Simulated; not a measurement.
# CaMn2P2: which magnetic order is lowest, part 2 of 2

A self-consistent run ends on one state, which hangs on the start. Several orders of CaMn2P2 are therefore started and their energies compared.

Plane-wave spin-polarised DFT; first run at PBEsol; each input names its own settings.

So far, largest site moment (μB): step 2 (run 1 (ferro ++)) 1.79; step 3 (start 2: antiferro +−) 2.23; step 4 (run 3 (antiferro q=(0,1/2,0) +−−+)) 1.93.

## 5. Run 4 (antiferro q=(0,1/2,1/2) +−+−)

Level of this step: PBEsol; plane-wave spin-polarised DFT, collinear, PAW, self-consistent single point; PAW set soft_1.

A self-consistent run from these starting moments shows which magnetic state they lead to.

The cell is doubled to 10 atoms to hold this order.

This run holds the same structure in another cell (c 6.782 → 7.771 Å, α 90.0 → 60.8°, β 90.0 → 104.1°).

input.yaml reads:

```yaml
crystal:
  lattice:
    - [3.7945547274, 0.0, 0.0]
    - [-3.7945547274, 6.57236158, 0.0]
    - [-1.8972773637, 3.28618079, 6.781744]
  atoms:
    - { symbol: Ca, position: [0.0, 0.0, 0.0] }
    - { symbol: Ca, position: [0.0, 0.5, 0.0] }
    - { symbol: Mn, position: [0.33333333, 0.025008335, 0.61665], spin: 3.5 }
    - { symbol: Mn, position: [0.33333333, 0.525008335, 0.61665], spin: -3.5 }
    - { symbol: Mn, position: [0.66666667, 0.974991665, 0.38335], spin: 3.5 }
    - { symbol: Mn, position: [0.66666667, 0.474991665, 0.38335], spin: -3.5 }
    - { symbol: P, position: [0.66666667, 0.807664165, 0.718005] }
    - { symbol: P, position: [0.66666667, 0.307664165, 0.718005] }
    - { symbol: P, position: [0.33333333, 0.192335835, 0.281995] }
    - { symbol: P, position: [0.33333333, 0.692335835, 0.281995] }
magnetization:
  spin_polarized: true
kpoints:
  mp_grid: { grid: [12, 12, 12] }
hamiltonian:
  xc: pbesol
  pseudopotentials: { kind: paw, paw: { folder: soft_1 }, xc_functional: pbe }
scf:
  occupations: { method: fermi_dirac, width: 0.1 }
  lower_state_search: "off"
checkpoint:
  write: ground.run
  compress: false
  write_wavefunctions: false
  write_every: 100000
```

Command:

```sh
> dft run input.yaml --threads 4 --pin off --max-ram 8192MiB --backend cpu --events-out ev --progress --plain --runs-dir out
```

Numbers of over 12 decimals in the logs are rounded to 6 here.

The program printed:

```text
[...]
Crystal: 10 atoms, lattice volume = 169.131 Å³
Basis set: ecut = 420 eV, 3295 PW (Γ)
Bands: 69, of which v1, the nominal top of the filled ones, is band 50 counted from 1 (49 counted from 0)
Symmetry: 4 space group operations
[...]
k-points: 476 of 1728
[...]
Starting moments: Σ|m| = 14 μB on 4 of 10 sites
[...]
Free energy (F): -22029.678158 eV
[...]
Internal energy: -22029.411599 eV  (E = F + TS)
E sigma→0 (E₀):  -22029.544879 eV
Entropy (-TS):   -0.266559 eV (-26.656 meV/atom)
Fermi energy:    10.843942 eV
[...]
[key lines of the parts left out:]
SCF converged after 14 iterations
Magnetization: 0.0000 μB (50.0000 up, 50.0000 down)
```

It took 1.7 min on 4 threads of Arm Neoverse V2, shared host; peak memory 5 GiB.

The run ends antiferromagnetic, with moments up to 1.91 μB, 11.7 meV an atom above the first run in free energy.

## 6. Start 5: antiferro q=(0,1/2,1/2) +−−+

This order needs a doubled cell of 10 atoms.

Changes to input.yaml since step 5:

```diff
@@ -10,4 +10,4 @@
     - { symbol: Mn, position: [0.33333333, 0.525008335, 0.61665], spin: -3.5 }
-    - { symbol: Mn, position: [0.66666667, 0.974991665, 0.38335], spin: 3.5 }
-    - { symbol: Mn, position: [0.66666667, 0.474991665, 0.38335], spin: -3.5 }
+    - { symbol: Mn, position: [0.66666667, 0.974991665, 0.38335], spin: -3.5 }
+    - { symbol: Mn, position: [0.66666667, 0.474991665, 0.38335], spin: 3.5 }
     - { symbol: P, position: [0.66666667, 0.807664165, 0.718005] }
```

The program printed:

```text
[...]
Crystal: 10 atoms, lattice volume = 169.131 Å³
Basis set: ecut = 420 eV, 3295 PW (Γ)
Bands: 69, of which v1, the nominal top of the filled ones, is band 50 counted from 1 (49 counted from 0)
Symmetry: 4 space group operations
[...]
k-points: 476 of 1728
[...]
Starting moments: Σ|m| = 14 μB on 4 of 10 sites
[...]
Free energy (F): -22029.653204 eV
[...]
Internal energy: -22029.344940 eV  (E = F + TS)
E sigma→0 (E₀):  -22029.499072 eV
Entropy (-TS):   -0.308264 eV (-30.826 meV/atom)
Fermi energy:    10.922999 eV
[...]
[key lines of the parts left out:]
SCF converged after 14 iterations
Magnetization: 0.0000 μB (50.0000 up, 50.0000 down)
```

Run time: 1.9 min. Hardware: 4 threads; peak memory 5 GiB; 7.6 min of CPU time.

The run ends antiferromagnetic, with moments up to 1.94 μB, 14.2 meV an atom above the first run in free energy.

## 7. Ranking

Lowest of the starts tried; no proof of the ground state. Ranking, by row:

```
                 typed order        final state  order kept  energy over the lowest (meV an atom)  energy (meV a magnetic atom)  largest moment (μB)  net moment (μB a cell)  atoms
                    ferro ++      ferromagnetic         yes                                     0                             0                1.791                    3.73      5
                antiferro +-  antiferromagnetic         yes                                 1.101                         2.752                2.228                       0      5
antiferro q=(0,1/2,1/2) +-+-  antiferromagnetic         yes                                 11.74                         29.35                1.914                       0     10
antiferro q=(0,1/2,1/2) +--+  antiferromagnetic         yes                                 14.23                         35.59                1.938                       0     10
  antiferro q=(0,1/2,0) +--+  antiferromagnetic         yes                                 14.55                         36.36                1.933                       0     10
```

## 8. Do the couplings give these energies?

Couplings from a run on the lowest state (constrained moments), for some of the shells:

```
 pair  distance (Å)  mean J (meV)  range within the shell (meV)
Mn–Mn          2.70          3.54                             0
Mn–Mn          3.79          2.61                             0
Mn–Mn          4.66          3.68                             0
Mn–Mn          5.64         -1.26                             0
Mn–Mn          6.01         0.363                             0
Mn–Mn          6.57        -0.186                             0
Mn–Mn          6.78       -0.0969                             0
Mn–Mn          6.80         0.122                             0
Mn–Mn          8.06        -0.399                             0
Mn–Mn          8.65        -0.372                             0
Mn–Mn          9.44        -0.110                          0.78
```

With E = −Σ J e·e over ordered pairs, summed pair by pair out to 11.50 Å, the orders cost (meV a magnetic atom):

```
                 typed order  self-consistent  from the couplings
                    ferro ++              0.0                 0.0
                antiferro +-              2.8                32.4
antiferro q=(0,1/2,1/2) +-+-             29.3                38.6
antiferro q=(0,1/2,1/2) +--+             35.6                27.3
  antiferro q=(0,1/2,0) +--+             36.4                27.8
```

## 9. Outcome

| Property | Result |
| --- | --- |
| lowest state found | ferromagnetic (typed ferro ++) |
| largest site moment in that state | 1.79 μB |
| net moment a cell in that state | 3.73 μB |
| next state | antiferromagnetic, 2.75 meV a magnetic atom higher |

What this shows: Of the runs that finished, the ferromagnetic state from the start «ferro ++» lies lowest, with moments up to 1.79 μB, 2.8 meV a magnetic atom below the next, an antiferromagnetic state. A coupling run on the lowest state with moments reads a negative rotation (-31 meV a cell at q = (0.00, 0.00, -0.50) of its cell, a point of a coarse mesh), so another order, collinear or not, may lie lower; for orders in the ranking the self-consistent energies outweigh this reading. The couplings rank the orders otherwise than the self-consistent runs; why was not tested. These are free energies at a smearing of 0.1 eV.

Caveats: The k meshes of the cells are not all equivalent, which blurs small differences. Only free energies at a smearing of 0.1 eV are compared; with states at the Fermi level the differences shift at zero width. Only the starts of this study were tried; further patterns, canted and longer-period orders are not in the ranking. The cell is a computed entry of a database, at its computed volume; whether it is the phase that this substance takes at low temperature was not checked, so the results belong to this structure alone. The program's own search for lower states was off in the run that this rests on.

[Logs and program files are shortened in this print: banners, set-up blocks, solver, clock and traceback lines can be left out without a mark of their own.]

[Logs are printed without paths, hosts, clocks, repeated set-up lines and the standing remarks that a program may print on its own settings, such as how far it seeks lower states.]

[Hosts, paths, dates, database ids (printed as entryN), source tags and the programs' standing remarks are cut or masked in the printed files.]

[Where a cell is said to come from a database of computed structures, the database is the Materials Project.]
